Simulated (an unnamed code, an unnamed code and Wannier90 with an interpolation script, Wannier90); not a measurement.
# Settings in Wannier-interpolated G0W0: Cu2O (Cuprite)

How do the Wannier model and the GW settings move the interpolated bands of Cu2O (Cuprite)?

Method: maximally localised Wannier functions from the overlaps of LDA states (plane waves, PAW), in Wannier90 4.0.3.

This is a report of a sequence of runs, with most program output left out.

The database entry behind the starting cell differs from later determinations by our own check (0.1 to 0.3 % short, probably kX units), so it need not match the best structure at ambient conditions.

In doubt: one-shot GW on d or f shells is unsure (steps 6, 7, 8, 9), so the values of those runs are not to be relied on.

## 1. Starting point

Symmetry: Pn-3m, No. 224, cubic system. Conventional cell: a = 4.260 Å, b = 4.260 Å, c = 4.260 Å, α = 90.00°, β = 90.00°, γ = 90.00°. Nearest to Cu lie 2 O at 1.84 Å. Nearest to O lie 4 Cu at 1.84 Å. Farther neighbours and most contacts between anions are not listed.

The cell and positions come from the Crystallography Open Database and are kept as given unless a step says otherwise.

## 2. Wannier model on 8×8×8, by Wannier90

Localised functions give a small Hamiltonian that interpolates between mesh points at no cost.

w.win

```
num_iter = 1200
conv_tol = 1.0e-8
conv_window = 5
dis_num_iter = 4000
dis_conv_tol = 1.0e-8
dis_mix_ratio = 0.7
write_hr = true
use_ws_distance = false
num_print_cycles = 50
! dft wannier90 interface
! projections by site (counted from 0) and shell: 0 4S, 1 4S, 2 4S, 3 4S, 0 3D, 1 3D, 2 3D, 3 3D, 4 2P, 5 2P
! states of the run's bands (counted from 1): 1-54
num_bands = 54
num_wann  = 30
dis_win_min = 2.94
dis_win_max = 19.92
dis_froz_min = 2.94
dis_froz_max = 11.68
guiding_centres = true

begin unit_cell_cart
Ang
                     4.26                      0.0                      0.0
                      0.0                     4.26                      0.0
                      0.0                      0.0                     4.26
end unit_cell_cart

begin atoms_frac
Cu                      0.25                     0.25                     0.25
Cu                      0.25                     0.75                     0.75
Cu                      0.75                     0.75                     0.25
Cu                      0.75                     0.25                     0.75
O                        0.0                      0.0                      0.0
O                        0.5                      0.5                      0.5
end atoms_frac

mp_grid = 8 8 8

[... the mesh's points ...]
```

Started as:

```bash
$ OMP_NUM_THREADS=1 mpirun -n 8 wannier90.x w > wannier90.x.log
```

This step gave:

```yaml
gauge_invariant_spread: 30.04 Å²
diagonal_spread: 6.90e-4 Å²
off_diagonal_spread: 1.910 Å²
total_spread: 31.95 Å²
disentanglement_steps: 141
r_m_s_interpolation_error: 0.005492 eV
r_m_s_error_near_the_gap: 0.008028 eV
```

Near the gap the model misses directly solved bands by 8.0 meV r.m.s. and by 85 meV at most in the window tested. This tests the starting bands, not the corrections carried with them.

## 3. Wannier model on 8×8×8, by the program's own minimiser

This step: maximally localised Wannier functions, LDA, plane waves, PAW.

input.yaml

```yaml
crystal:
  lattice:
    - [4.26, 0.0, 0.0]
    - [0.0, 4.26, 0.0]
    - [0.0, 0.0, 4.26]
  atoms:
    - { symbol: Cu, position: [0.25, 0.25, 0.25] }
    - { symbol: Cu, position: [0.25, 0.75, 0.75] }
    - { symbol: Cu, position: [0.75, 0.75, 0.25] }
    - { symbol: Cu, position: [0.75, 0.25, 0.75] }
    - { symbol: O, position: [0.0, 0.0, 0.0] }
    - { symbol: O, position: [0.5, 0.5, 0.5] }
kpoints:
  mp_grid: { grid: [4, 4, 4] }
hamiltonian:
  xc: lda
scf:
  occupations: { method: fixed }
  n_extra_bands: 41
output:
  wannier:
    kmesh: [8, 8, 8]
    projections:
      - { species: Cu, l: s, shell: 4 }
      - { species: Cu, l: d, shell: 3 }
      - { species: O, l: p, shell: 2 }
    minimise: true
    write_hr: true
    seedname: w
    conv_tol: 1.0e-06
    max_iter: 20000
    stability_check: false
    disentanglement:
      window: [2.94, 19.92]
      frozen_window: [2.94, 11.68]
      conv_tol: 1.0e-08
```

Started as:

```bash
$ dft run input.yaml --threads 8 --pin off --max-ram 18432MiB --backend cpu --events-out ev --progress --plain --runs-dir out
```

The job ended after 16 s (8 threads; peak memory 1.6 GiB).

Numbers from this step:

* gauge-invariant spread: 30.04 Å²
* diagonal spread: 6.90e-4 Å²
* off-diagonal spread: 1.910 Å²
* total spread: 31.95 Å²
* least projectability: 0.3218
* localisation steps: 58
* disentanglement steps: 116
* r.m.s. interpolation error: 0.005492 eV
* r.m.s. error near the gap: 0.008029 eV

Near the gap the model misses directly solved bands by 8.0 meV r.m.s. and by 85 meV at most in the window tested. This tests the starting bands, not the corrections carried with them.

Frozen up to 1.14 eV; above it the model need not follow the bands. The electronic bands at the labelled points (eV, zero at the valence-band top; v1 is the highest filled band, c1 the lowest empty one):

```csv
point,v4,v3,v2,v1,c1,c2,c3,c4
Γ,-1.55,0.00,0.00,0.00,0.54,7.84,7.84,7.84
halfway,-1.54,-1.37,-0.15,-0.15,1.06,3.97,7.58,7.58
X,-1.18,-1.18,-0.41,-0.41,2.27,2.27,7.29,7.29
halfway,-1.23,-1.23,-0.55,-0.55,2.32,2.32,5.44,5.44
M,-1.20,-1.20,-0.67,-0.67,1.89,1.89,4.79,4.79
halfway,-1.48,-1.24,-0.58,-0.29,1.47,3.99,4.23,6.66
Γ,-1.55,0.00,0.00,0.00,0.54,7.84,7.84,7.84
halfway,-1.48,-0.86,-0.86,-0.48,1.86,4.38,4.38,4.57
R,-1.02,-0.57,-0.57,-0.57,4.84,4.84,4.84,7.60
halfway,-1.27,-1.08,-0.71,-0.58,2.30,3.13,4.46,5.45
X,-1.18,-1.18,-0.41,-0.41,2.27,2.27,7.29,7.29
jump to R,-1.02,-0.57,-0.57,-0.57,4.84,4.84,4.84,7.60
halfway,-0.95,-0.95,-0.88,-0.60,2.52,3.53,4.84,4.84
M,-1.20,-1.20,-0.67,-0.67,1.89,1.89,4.79,4.79
```

The same for Kohn-Sham, solved directly:

```csv
point,v4,v3,v2,v1,c1,c2,c3,c4
Γ,-1.55,0.00,0.00,0.00,0.54,1.20,1.20,7.84
X,-1.18,-1.18,-0.41,-0.41,2.26,2.26,4.20,4.20
M,-1.20,-1.20,-0.67,-0.67,1.89,1.89,3.83,3.83
Γ,-1.55,0.00,0.00,0.00,0.54,1.20,1.20,7.84
R,-1.02,-0.57,-0.57,-0.57,2.41,2.41,2.41,4.84
X,-1.18,-1.18,-0.41,-0.41,2.26,2.26,4.20,4.20
R,-1.02,-0.57,-0.57,-0.57,2.41,2.41,2.41,4.84
M,-1.20,-1.20,-0.67,-0.67,1.89,1.89,3.83,3.83
```

## 4. Wannier model on 4×4×4, by Wannier90

This step: maximally localised Wannier functions from the overlaps of LDA states (plane waves, PAW).

w.win, as its differences from that of step 2:

```diff
@@ -36,3 +36,3 @@
 
-mp_grid = 8 8 8
+mp_grid = 4 4 4
```

Started as:

```bash
$ OMP_NUM_THREADS=1 mpirun -n 8 wannier90.x w > wannier90.x.log
```

Frozen up to 1.14 eV; above it the model need not follow the bands. The electronic bands at the labelled points (eV, zero at the valence-band top; v1 is the highest filled band, c1 the lowest empty one):

```csv
point,v4,v3,v2,v1,c1,c2,c3,c4
Γ,-1.55,0.00,0.00,0.00,0.54,7.84,7.84,7.84
halfway,-1.54,-1.37,-0.15,-0.15,1.06,3.55,7.59,7.59
X,-1.18,-1.18,-0.41,-0.41,2.28,2.28,7.29,7.29
halfway,-1.23,-1.23,-0.55,-0.55,2.30,2.30,5.42,5.42
M,-1.20,-1.20,-0.67,-0.67,1.89,1.89,4.88,4.88
halfway,-1.48,-1.24,-0.58,-0.29,1.47,3.71,4.21,6.64
Γ,-1.55,0.00,0.00,0.00,0.54,7.84,7.84,7.84
halfway,-1.48,-0.86,-0.86,-0.48,1.86,4.27,4.27,4.57
R,-1.02,-0.57,-0.57,-0.57,4.84,4.84,4.84,7.60
halfway,-1.27,-1.08,-0.71,-0.58,2.30,3.12,4.46,5.45
X,-1.18,-1.18,-0.41,-0.41,2.28,2.28,7.29,7.29
jump to R,-1.02,-0.57,-0.57,-0.57,4.84,4.84,4.84,7.60
halfway,-0.95,-0.95,-0.88,-0.60,2.70,3.55,4.83,4.83
M,-1.20,-1.20,-0.67,-0.67,1.89,1.89,4.88,4.88
```

The same for Kohn-Sham, solved directly:

(Unchanged from step 3.)

The loop ended before it converged.

## 5. A faulty Wannier input

w.win, as its differences from that of step 4:

```diff
@@ -10,6 +10,6 @@
 ! dft wannier90 interface
-! projections by site (counted from 0) and shell: 0 4S, 1 4S, 2 4S, 3 4S, 0 3D, 1 3D, 2 3D, 3 3D, 4 2P, 5 2P
+! projections by site (counted from 0) and shell: 4 2P, 5 2P
 ! states of the run's bands (counted from 1): 1-54
 num_bands = 54
-num_wann  = 30
+num_wann  = 6
 dis_win_min = 2.94
```

The run stopped with an error.

The program's words: ERROR AT K-POINT    1 THERE ARE 27 BANDS INSIDE THE INNER WINDOW AND ONLY 6 TARGET BANDS dis_windows: More states in the frozen window than target WFs thus causing the job to be terminated. The first process to do so was:

The fault put into this input: trial orbitals that do not span the target bands.

## 6. G0W0: 4×4×4 mesh, 322 empty bands, screening to 150 eV

G0W0 replaces the xc potential by the self-energy, built once from these orbitals. Only a window of levels is corrected, while the sums run over the empty bands that the input names.

This step: G0W0 on LDA, plane waves, PAW.

input.yaml, the sections that differ from step 3:

```yaml
scf:
  occupations: { method: fixed }
gw:
  n_empty_bands: 322
  ecut_chi: 150.0
  qp_bands: [v26, c1]
  screening: { model: contour_deformation }
# crystal, kpoints, hamiltonian: as in step 3
# output: removed
```

Started as:

```bash
$ dft run input.yaml --threads 8 --pin off --max-ram 18432MiB --backend cpu --events-out ev --progress --plain --runs-dir out
```

Elapsed: 3.8 min, on 8 threads; peak memory 1.9 GiB; 29 min of CPU time.

The G0W0 gap on the mesh is 1.383 eV.

## 7. G0W0: 2×2×2 mesh, 322 empty bands, screening to 150 eV

input.yaml, as its differences from that of step 6:

```diff
@@ -13,3 +13,3 @@
 kpoints:
-  mp_grid: { grid: [4, 4, 4] }
+  mp_grid: { grid: [2, 2, 2] }
 hamiltonian:
```

It took 18 s on 8 threads; peak memory 1 GiB.

The G0W0 gap on the mesh is 1.178 eV.

## 8. G0W0: 4×4×4 mesh, 149 empty bands, screening to 90 eV

input.yaml, as its differences from that of step 7:

```diff
@@ -13,3 +13,3 @@
 kpoints:
-  mp_grid: { grid: [2, 2, 2] }
+  mp_grid: { grid: [4, 4, 4] }
 hamiltonian:
@@ -19,4 +19,4 @@
 gw:
-  n_empty_bands: 322
-  ecut_chi: 150.0
+  n_empty_bands: 149
+  ecut_chi: 90
   qp_bands: [v26, c1]
```

It took 52 s on 8 threads; peak memory 0.85 GiB; 6 min of CPU time.

The G0W0 gap on the mesh is 1.381 eV.

## 9. G0W0: 4×4×4 mesh, 322 empty bands, screening to 150 eV, plasmon pole

input.yaml, as its differences from that of step 8:

```diff
@@ -19,5 +19,5 @@
 gw:
-  n_empty_bands: 149
-  ecut_chi: 90
+  n_empty_bands: 322
+  ecut_chi: 150.0
   qp_bands: [v26, c1]
-  screening: { model: contour_deformation }
+  screening: { model: godby_needs }
```

Wall time 3.7 min (8 threads); peak memory 1.9 GiB.

The G0W0 gap on the mesh is 1.426 eV.

## 10. Interpolated results

Times are wall times on 8 threads of Arm Neoverse V1, shared host, good to a factor of about two.

```csv
GW mesh,empty bands,cutoff (eV),frequency,gap on mesh (eV),gap over zone (eV),direct gap (eV),valence width (eV),GW time
4×4×4,322,150,contour deformation,1.383,1.383,1.383,7.467,3.8 min
2×2×2,322,150,contour deformation,1.178,1.178,1.178,7.435,18 s
4×4×4,149,90,contour deformation,1.381,1.381,1.381,7.347,52 s
4×4×4,322,150,plasmon pole,1.426,1.426,1.426,7.806,3.7 min
```

## 11. What came out

```json
{
  "4×4×4 mesh, 322 empty bands, screening to 150 eV": "1.38 eV",
  "2×2×2 mesh, 322 empty bands, screening to 150 eV": "1.18 eV",
  "4×4×4 mesh, 149 empty bands, screening to 90 eV": "1.38 eV",
  "4×4×4 mesh, 322 empty bands, screening to 150 eV, plasmon pole": "1.43 eV"
}
```

What this shows: The largest change, −0.21 eV in the gap over the zone, comes with 2×2×2 mesh, 322 empty bands, screening to 150 eV. The first run is a reference, not a converged one, and where a row moves several settings no single cause can be named. Rows on another GW mesh add that mesh's corrections to the bands of the one model. The program's own minimiser ends at the same spread as the first model, 32.0 Å², from the same trial orbitals; this need not be the lowest minimum. Coarser Wannier mesh (4×4×4): the miss near the gap goes from 8 (the model on 8×8×8) to 32 meV and the total spread from 32.0 to 29.4 Å². With 2×2×2 mesh, 322 empty bands, screening to 150 eV the gap over the zone moves by −0.21 eV and that on the mesh by −0.21 eV. With 4×4×4 mesh, 149 empty bands, screening to 90 eV the gap over the zone moves by −0.002 eV and that on the mesh by −0.002 eV. With 4×4×4 mesh, 322 empty bands, screening to 150 eV, plasmon pole the gap over the zone moves by +0.04 eV and that on the mesh by +0.04 eV. Gaps over the zone and on the mesh differ where an edge lies off the mesh, or where a GW run starts from another density: the starting gap over the zone is 0.538 eV, on the GW meshes it is 0.538 eV. The 4×4×4 mesh is coarse for this cell (its supercell is 17 Å along the shortest edge). The RPA ε∞ on it, from the LDA start, is 11.37; such meshes misread the long-range screening, most where the gap is narrow. A d shell, filled or nearly so, lies near the gap. One-shot GW converges very slowly in bands there, not always from below, and on a semilocal start the gap tends to come out low; starts rich in exact exchange can overshoot instead.

[Paths, hosts, dates, memory and timing lines, banners, echoed tables and standing remarks are left out of the program output.]

[Logs are printed without paths, hosts, clocks, repeated set-up lines and the standing remarks that a program may print on its own settings, such as how far it seeks lower states.]

[Runs of the session that timed out or met a known fault of the program may be left out.]

[Hosts, paths, dates, database ids (printed as entryN), source tags and the programs' standing remarks are cut or masked in the printed files.]
